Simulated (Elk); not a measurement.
# Which kernel shows the exciton? All-electron spectra of BeS (F-43m)

Aim: the absorption spectrum of BeS (F-43m) from independent particles, RPA, two TDDFT kernels and the Bethe-Salpeter equation.

Main program and level: Elk 11.2.3 (patched build); PBE with a scissors shift, linear response and BSE, all-electron APW+lo.

The database entry behind the starting cell differs from later determinations by our own check (0.1 to 0.3 % short, probably kX units), so it need not match the best structure at ambient conditions.

### Step 1. The starting structure

Symmetry: F-43m, No. 216, cubic system. Conventional cell: a = 4.850 Å, b = 4.850 Å, c = 4.850 Å, α = 90.00°, β = 90.00°, γ = 90.00°. Be has 4 S at 2.10 Å nearest. Nearest to S lie 4 Be at 2.10 Å. Farther neighbours and most contacts between anions are not listed.

The cell and positions come from the Crystallography Open Database and are kept as given unless a step says otherwise.

### Step 2. Ground state

Input file elk.in:

```
tasks
  0

xctype
  20

rgkmax
  8.5

gmaxvr
  18.0

lmaxapw
  10

lmaxo
  8

nxlo
  2

lorbcnd
  .true.

autolinengy
  .true.

tshift
  .false.

ngridk
  8 8 8

swidth
  0.0005

maxscl
  80

sppath
  './'

avec
  0.0000000000 4.5825858522 4.5825858522
  4.5825858522 -0.0000000000 4.5825858522
  4.5825858522 4.5825858522 -0.0000000000

atoms
  2
  'Be.in'
  1
  0.0000000000 0.0000000000 0.0000000000
  'S.in'
  1
  0.2500000000 0.2500000000 0.2500000000
```

Launch:

```sh
$ OMP_NUM_THREADS=4 elk > log
```

Numbers of over 12 decimals in the logs are rounded to 6 here.

Log:

```text
┌─────────────────────────┐
│ Elk code version 11.2.3 │
└─────────────────────────┘

All units are atomic (Hartree, Bohr, etc.)

┌─────────────────────────────────────────────────┐
│ Ground-state run starting from atomic densities │
└─────────────────────────────────────────────────┘

Lattice vectors :
   0.000000000       4.582585852       4.582585852
   4.582585852      -0.000000000       4.582585852
   4.582585852       4.582585852      -0.000000000

Reciprocal lattice vectors :
 -0.6855502013      0.6855502013      0.6855502013
  0.6855502013     -0.6855502013      0.6855502013
  0.6855502013      0.6855502013     -0.6855502013

Unit cell volume      :    192.4694590
Brillouin zone volume :    1.288777008

Muffin-tin inner radius fraction :   0.1000000000E-01

Nuclei treated as point charges

Species : 1 (Be)
 parameters loaded from : Be.in
 name : beryllium
 nuclear charge    :   -4.000000000
 electronic charge :    4.000000000
 atomic mass :    16428.20280
 muffin-tin radius :    1.763386093
 number of radial points in muffin-tin :    593
 inner part over the whole radius :   0.9891453673E-02
 number on inner part of muffin-tin    :    403
 approximate nuclear radius :   0.4290726161E-04
 number of mesh points to nuclear radius :    156
 atomic positions (lattice), magnetic fields (Cartesian) :
  1 :   0.00000000  0.00000000  0.00000000    0.00000000  0.00000000  0.00000000

Species : 2 (S)
 parameters loaded from : S.in
 name : sulphur
 nuclear charge    :   -16.00000000
 electronic charge :    16.00000000
 atomic mass :    58450.91931
 muffin-tin radius :    2.155249670
 number of radial points in muffin-tin :    793
 inner part over the whole radius :   0.9952083814E-02
 number on inner part of muffin-tin    :    554
 approximate nuclear radius :   0.6195814986E-04
 number of mesh points to nuclear radius :    251
 atomic positions (lattice), magnetic fields (Cartesian) :
  1 :   0.25000000  0.25000000  0.25000000    0.00000000  0.00000000  0.00000000

Total number of atoms per unit cell :    2
Total muffin-tin volume :    64.90386144
 ratio of muffin-tin to unit cell volume :   0.3372164175

Spin treatment :
 spin-unpolarised

Number of Bravais lattice symmetries :   48
Number of crystal symmetries         :   24
Crystal has no inversion symmetry
Complex Hermitian eigensolver will be used

k-point grid :      8     8     8
k-point offset :    0.000000000       0.000000000       0.000000000
k-point set is reduced with full crystal symmetry group
Total number of k-points :       43

Muffin-tin radius times maximum |G+k| :    8.500000000
 using average radius
Maximum |G+k| for APW functions       :    4.338244488
Maximum (1/2)|G+k|²                   :    9.410182619
Maximum |G| for potential and density :    18.00000000
Constant for pseudocharge density :   10
 order of it for each species :   17  17
[...]
sum of occupied eigenvalues :     -232.35785018612
 electron kinetic            :      415.77649537267
 core electron kinetic       :      401.19522603511
 Coulomb                     :     -801.52628393417
 Coulomb potential           :     -608.69773780836
 nuclear-nuclear             :     -73.633660768993
 electron-nuclear            :     -848.45242803192
 Hartree                     :      120.55980486674
 Madelung                    :     -497.17741502999
 xc potential                :     -39.436607750440
 exchange                    :     -27.853355248613
 correlation                 :    -0.759305
 electron entropic           :    -0.97897198935639E-12
 total energy                :     -414.36244913267

Difference between fixed linearisation and Fermi energies (dlefe) :  -0.1245913178

Density of states at Fermi energy :   0.2000012702E-06
 (states/Hartree/unit cell)

Estimated indirect band gap :   0.1242730627
 from k-point 1 to k-point 27
Estimated direct band gap   :   0.2096455011
 at k-point 1

Charges :
 core                        :    12.00000000
 valence                     :    8.000000000
 interstitial                :    2.612326915
 muffin-tins (core leakage)
  species : 1 (Be)
   atom 1                    :    2.804598284     (  0.1392566983E-02)
  species : 2 (S)
   atom 1                    :    14.58307480     (  0.9499471140E-04)
 total in muffin-tins        :    17.38767308
 total calculated charge     :    19.99853025
 total charge                :    20.00000000
 error                       :   0.1469751843E-02

[... loops left out ...]

┌──────────────────┐
│ Loop number : 15 │
└──────────────────┘

Energies :
 Fermi                       :     0.167426
 sum of occupied eigenvalues :     -229.75656794604
 electron kinetic            :      415.70097487965
 core electron kinetic       :      400.98367059729
 Coulomb                     :     -801.16286015912
 Coulomb potential           :     -608.53859775199
 nuclear-nuclear             :     -73.633660768993
 electron-nuclear            :     -847.81715639635
 Hartree                     :      120.28795700622
 Madelung                    :     -496.89356128312
 xc potential                :     -36.918945073689
 exchange                    :     -27.823278985365
 correlation                 :    -0.760450
 electron entropic           :    -0.97897216638054E-12
 total energy                :     -414.04561406868

Difference between fixed linearisation and Fermi energies (dlefe) :  -0.1254901798

Density of states at Fermi energy :   0.2000012485E-06
 (states/Hartree/unit cell)

Estimated indirect band gap :   0.1142989943
 from k-point 1 to k-point 27
Estimated direct band gap   :   0.2077041247
 at k-point 1

Charges :
 core                        :    12.00000000
 valence                     :    8.000000000
 interstitial                :    2.654545957
 muffin-tins (core leakage)
  species : 1 (Be)
   atom 1                    :    2.780124197     (  0.1383715673E-02)
  species : 2 (S)
   atom 1                    :    14.56532985     (  0.9647640238E-04)
 total in muffin-tins        :    17.34545404
 total calculated charge     :    19.99853463
 total charge                :    20.00000000
 error                       :   0.1465372550E-02

┌──────────────────────────────┐
│ Self-consistent loop stopped │
└──────────────────────────────┘

Warning : core states of species 1 leak from the muffin-tin :   0.1383715673E-02

Wrote STATE.OUT
```

Wall time 24 s (4 threads of Arm Neoverse V1, shared host); peak memory 0.13 GiB.

Gap 3.11 eV, least direct gap 5.65 eV on this mesh.

### Step 3. TB09 potential

The TB09 potential is fitted to give wider gaps than a GGA at the cost of a density functional; the difference of the two least direct gaps sets the scissors shift.

elk.in, as its differences from that of step 2:

```diff
@@ -4,3 +4,3 @@
 xctype
-  20
+  100 208 12
 
@@ -18,9 +18,3 @@
 
-nxlo
-  2
-
 lorbcnd
-  .true.
-
-autolinengy
   .true.
@@ -37,3 +31,12 @@
 maxscl
-  80
+  35
+
+mixtype
+  3
+
+epspot
+  1.e-5
+
+epsengy
+  1.0
```

Launch:

```sh
$ OMP_NUM_THREADS=4 elk > log
```

Log:

```text
┌─────────────────────────┐
│ Elk code version 11.2.3 │
└─────────────────────────┘

All units are atomic (Hartree, Bohr, etc.)

┌─────────────────────────────────────────────────┐
│ Ground-state run starting from atomic densities │
└─────────────────────────────────────────────────┘

Lattice vectors :
   0.000000000       4.582585852       4.582585852
   4.582585852      -0.000000000       4.582585852
   4.582585852       4.582585852      -0.000000000

Reciprocal lattice vectors :
 -0.6855502013      0.6855502013      0.6855502013
[...]
muffin-tins (core leakage)
  species : 1 (Be)
   atom 1                    :    2.723564818     (  0.1060465189E-02)
  species : 2 (S)
   atom 1                    :    14.66448595     (  0.8883786174E-04)
 total in muffin-tins        :    17.38805076
 total calculated charge     :    19.99888038
 total charge                :    20.00000000
 error                       :   0.1119623978E-02

Tran-Blaha '09 constant c :    1.218381317

┌──────────────────────────────┐
│ Self-consistent loop stopped │
└──────────────────────────────┘

Warning : core states of species 1 leak from the muffin-tin :   0.1060465189E-02

Wrote STATE.OUT
[key lines of the parts left out:]
total energy                :     -385.31658163325
```

Run time: 63 s. Hardware: 4 threads; peak memory 0.13 GiB.

Gap 4.19 eV, least direct gap 6.61 eV on this mesh. The potential's own target was not met, but the gap had settled. The shift taken is 0.955 eV.

### Step 4. Shifted mesh for spectra

Spectra converge faster on a mesh shifted off the symmetry points, so the states are solved again there.

elk.in, as its differences from that of step 3:

```diff
@@ -4,3 +4,3 @@
 xctype
-  100 208 12
+  20
 
@@ -18,3 +18,9 @@
 
+nxlo
+  2
+
 lorbcnd
+  .true.
+
+autolinengy
   .true.
@@ -25,3 +31,3 @@
 ngridk
-  8 8 8
+  4 4 4
 
@@ -31,12 +37,9 @@
 maxscl
-  35
+  80
 
-mixtype
-  3
+vkloff
+  0.05 0.15 0.25
 
-epspot
-  1.e-5
-
-epsengy
-  1.0
+nempty
+  10
```

Launch:

```sh
$ OMP_NUM_THREADS=4 elk > log
```

Log:

```text
┌─────────────────────────┐
│ Elk code version 11.2.3 │
└─────────────────────────┘

All units are atomic (Hartree, Bohr, etc.)

┌─────────────────────────────────────────────────┐
│ Ground-state run starting from atomic densities │
└─────────────────────────────────────────────────┘

Lattice vectors :
   0.000000000       4.582585852       4.582585852
   4.582585852      -0.000000000       4.582585852
   4.582585852       4.582585852      -0.000000000

Reciprocal lattice vectors :
 -0.6855502013      0.6855502013      0.6855502013
[...]
interstitial                :    2.651028239
 muffin-tins (core leakage)
  species : 1 (Be)
   atom 1                    :    2.779825195     (  0.1383385631E-02)
  species : 2 (S)
   atom 1                    :    14.56914657     (  0.9654091470E-04)
 total in muffin-tins        :    17.34897176
 total calculated charge     :    19.99853541
 total charge                :    20.00000000
 error                       :   0.1464590964E-02

┌──────────────────────────────┐
│ Self-consistent loop stopped │
└──────────────────────────────┘

Warning : core states of species 1 leak from the muffin-tin :   0.1383385631E-02

Wrote STATE.OUT
[key lines of the parts left out:]
total energy                :     -414.04455775841
```

Elapsed: 36 s, on 4 threads; peak memory 0.14 GiB; 2.2 min of CPU time.

Gap 3.24 eV, least direct gap 5.60 eV on this mesh.

### Step 5. Independent particles

The simplest spectrum: a sum over transitions, no local fields.

elk.in, as its differences from that of step 4:

```diff
@@ -1,3 +1,4 @@
 tasks
-  0
+  120
+  121
 
@@ -33,8 +34,2 @@
 
-swidth
-  0.0005
-
-maxscl
-  80
-
 vkloff
@@ -44,2 +39,20 @@
   10
+
+swidth
+  0.00551
+
+scissor
+  0.03511
+
+gmaxrf
+  2.5
+
+wplot
+  312 100 0
+  0.0 0.5736
+
+optcomp
+  1 1
+  2 2
+  3 3
```

Launch:

```sh
$ OMP_NUM_THREADS=4 elk > log
```

Log:

```text
┌─────────────────────────────────┐
│ Elk code version 11.2.3 started │
└─────────────────────────────────┘

Info(readinput): the functional depends on the density's gradient
 muffin-tin radial points multiplied by    2.00000
 (not where nrmtscf is given)

┌────────────────────┐
│ Current task : 120 │
└────────────────────┘
Info(checkmt): changed muffin-tin radius of species 1 (Be) from   1.8000 to   1.7634
Info(checkmt): changed muffin-tin radius of species 2 (S) from   2.2000 to   2.1552

Info(genpmat): 1 of 64 k-points
Info(genpmat): 4 of 64 k-points
[... further progress lines ...]

Info(writepmat):
 momentum matrix elements written to file PMAT.OUT

┌────────────────────┐
│ Current task : 121 │
└────────────────────┘
Info(dielectric): 1 of 64 k-points
Info(dielectric): 2 of 64 k-points
[... further progress lines ...]

Info(dielectric):
 dielectric tensor written to EPSILON_ij.OUT
 optical conductivity written to SIGMA_ij.OUT
 for components
  i = 1, j = 1
  i = 2, j = 2
  i = 3, j = 3

┌──────────────────┐
│ Elk code stopped │
└──────────────────┘
```

Elapsed: 1.2 s, on 4 threads; peak memory 0.09 GiB; 3.5 s of CPU time.

ε(0) = 5.62, tallest peak 26.9 at 7.85 eV.

### Step 6. RPA with local fields

Local fields come in through the Hartree kernel.

elk.in, as its differences from that of step 5:

```diff
@@ -1,4 +1,3 @@
 tasks
-  120
-  121
+  320
 
@@ -47,3 +46,3 @@
 gmaxrf
-  2.5
+  1.5
 
@@ -57,2 +56,5 @@
   3 3
+
+fxctype
+  1
```

Launch:

```sh
$ OMP_NUM_THREADS=4 elk > log
```

Log:

```text
┌─────────────────────────────────┐
│ Elk code version 11.2.3 started │
└─────────────────────────────────┘

Info(readinput): the functional depends on the density's gradient
 muffin-tin radial points multiplied by    2.00000
 (not where nrmtscf is given)

┌────────────────────┐
│ Current task : 320 │
└────────────────────┘
Info(checkmt): changed muffin-tin radius of species 1 (Be) from   1.8000 to   1.7634
Info(checkmt): changed muffin-tin radius of species 2 (S) from   2.2000 to   2.1552
Info(tddftlr): 1 of 64 k-points
Info(tddftlr): 2 of 64 k-points
[... further progress lines ...]

Info(tddftlr):
 Dielectric tensor written to EPSILON_TDDFT_ij.OUT
 Inverse written to EPSINV_TDDFT_ij.OUT
 Macroscopic part written to EPSM_TDDFT_ij.OUT
 for components
  i = 1, j = 1
  i = 2, j = 2
  i = 3, j = 3

 Faraday angle parameters Δδ and Δβ written to FARADAY.OUT
 MOKE Kerr angle written to KERR_TDDFT.OUT
 Magnetic linear dichroism (MLD) spectrum written to MLD.OUT

 Note that the q-vector is zero and therefore the head of the
 tensor is a 3 × 3 matrix and the wings are 3 × ngrf matrices

┌──────────────────┐
│ Elk code stopped │
└──────────────────┘
```

Run time: 1.8 s. Hardware: 4 threads; peak memory 0.1 GiB.

ε(0) = 5.00, tallest peak 19.8 at 7.95 eV.

### Step 7. Bootstrap kernel

The bootstrap kernel is long-ranged and tied to the screening, and can bind an exciton.

elk.in, as its differences from that of step 6:

```diff
@@ -58,3 +58,3 @@
 fxctype
-  1
+  210
```

Launch:

```sh
$ OMP_NUM_THREADS=4 elk > log
```

Log:

```text
┌─────────────────────────────────┐
│ Elk code version 11.2.3 started │
└─────────────────────────────────┘

Info(readinput): the functional depends on the density's gradient
 muffin-tin radial points multiplied by    2.00000
 (not where nrmtscf is given)

┌────────────────────┐
│ Current task : 320 │
└────────────────────┘
Info(checkmt): changed muffin-tin radius of species 1 (Be) from   1.8000 to   1.7634
Info(checkmt): changed muffin-tin radius of species 2 (S) from   2.2000 to   2.1552
Info(tddftlr): 1 of 64 k-points
Info(tddftlr): 2 of 64 k-points
[... further progress lines ...]
Info(tddftlr): done 10 bootstrap iterations
 head of matrix v⁻¹⸍² f_xc v⁻¹⸍² :   0.1499123321
  multiplied by -4π gives α :   -1.883853924

Info(tddftlr):
 Dielectric tensor written to EPSILON_TDDFT_ij.OUT
 Inverse written to EPSINV_TDDFT_ij.OUT
 Macroscopic part written to EPSM_TDDFT_ij.OUT
 for components
  i = 1, j = 1
  i = 2, j = 2
  i = 3, j = 3

 Faraday angle parameters Δδ and Δβ written to FARADAY.OUT
 MOKE Kerr angle written to KERR_TDDFT.OUT
 Magnetic linear dichroism (MLD) spectrum written to MLD.OUT

 Note that the q-vector is zero and therefore the head of the
 tensor is a 3 × 3 matrix and the wings are 3 × ngrf matrices

┌──────────────────┐
│ Elk code stopped │
└──────────────────┘
```

Elapsed: 1.9 s, on 4 threads; peak memory 0.1 GiB.

ε(0) = 5.62, tallest peak 27.9 at 6.90 eV.

### Step 8. Adiabatic LDA kernel

A local kernel lacks the 1/q² term that binds excitons in a solid.

elk.in, as its differences from that of step 7:

```diff
@@ -58,3 +58,3 @@
 fxctype
-  210
+  3
```

Launch:

```sh
$ OMP_NUM_THREADS=4 elk > log
```

Log:

```text
┌─────────────────────────────────┐
│ Elk code version 11.2.3 started │
└─────────────────────────────────┘

Info(readinput): the functional depends on the density's gradient
 muffin-tin radial points multiplied by    2.00000
 (not where nrmtscf is given)

┌────────────────────┐
│ Current task : 320 │
└────────────────────┘
Info(checkmt): changed muffin-tin radius of species 1 (Be) from   1.8000 to   1.7634
Info(checkmt): changed muffin-tin radius of species 2 (S) from   2.2000 to   2.1552
Info(tddftlr): 1 of 64 k-points
Info(tddftlr): 2 of 64 k-points
[... further progress lines ...]

Info(tddftlr):
 Dielectric tensor written to EPSILON_TDDFT_ij.OUT
 Inverse written to EPSINV_TDDFT_ij.OUT
 Macroscopic part written to EPSM_TDDFT_ij.OUT
 for components
  i = 1, j = 1
  i = 2, j = 2
  i = 3, j = 3

 Faraday angle parameters Δδ and Δβ written to FARADAY.OUT
 MOKE Kerr angle written to KERR_TDDFT.OUT
 Magnetic linear dichroism (MLD) spectrum written to MLD.OUT

 Note that the q-vector is zero and therefore the head of the
 tensor is a 3 × 3 matrix and the wings are 3 × ngrf matrices

┌──────────────────┐
│ Elk code stopped │
└──────────────────┘
```

It took 2.7 s on 4 threads; peak memory 0.1 GiB.

ε(0) = 5.14, tallest peak 21.1 at 7.95 eV.

### Step 9. Inverse dielectric matrix

The static inverse dielectric matrix screens the electron-hole attraction in the next steps.

elk.in, as its differences from that of step 8:

```diff
@@ -1,3 +1,3 @@
 tasks
-  320
+  180
 
@@ -46,3 +46,3 @@
 gmaxrf
-  1.5
+  2.5
 
@@ -56,5 +56,2 @@
   3 3
-
-fxctype
-  3
```

Launch:

```sh
$ OMP_NUM_THREADS=4 elk > log
```

Log:

```text
┌─────────────────────────────────┐
│ Elk code version 11.2.3 started │
└─────────────────────────────────┘

Info(readinput): the functional depends on the density's gradient
 muffin-tin radial points multiplied by    2.00000
 (not where nrmtscf is given)

┌────────────────────┐
│ Current task : 180 │
└────────────────────┘
Info(checkmt): changed muffin-tin radius of species 1 (Be) from   1.8000 to   1.7634
Info(checkmt): changed muffin-tin radius of species 2 (S) from   2.2000 to   2.1552

Info(epsinv): 1 of 10 q-points
Info(epsinv): 2 of 10 q-points
[... further progress lines ...]

Info(writeepsinv):
 inverse RPA dielectric function, ϵ⁻¹(G,G',q,w), written to EPSINV.OUT

┌──────────────────┐
│ Elk code stopped │
└──────────────────┘
```

The job ended after 19 s (4 threads; peak memory 0.1 GiB; 72 s of CPU time).

(Part 1 of 2 ends here.)

[Paths, hosts, dates, memory and timing lines, banners, echoed tables and standing remarks are left out of the program output.]

[Logs are printed without paths, hosts, clocks, repeated set-up lines and the standing remarks that a program may print on its own settings, such as how far it seeks lower states.]

[Runs of the session that timed out or met a known fault of the program may be left out.]

[Hosts, paths, dates, database ids (printed as entryN), source tags and the programs' standing remarks are cut or masked in the printed files.]
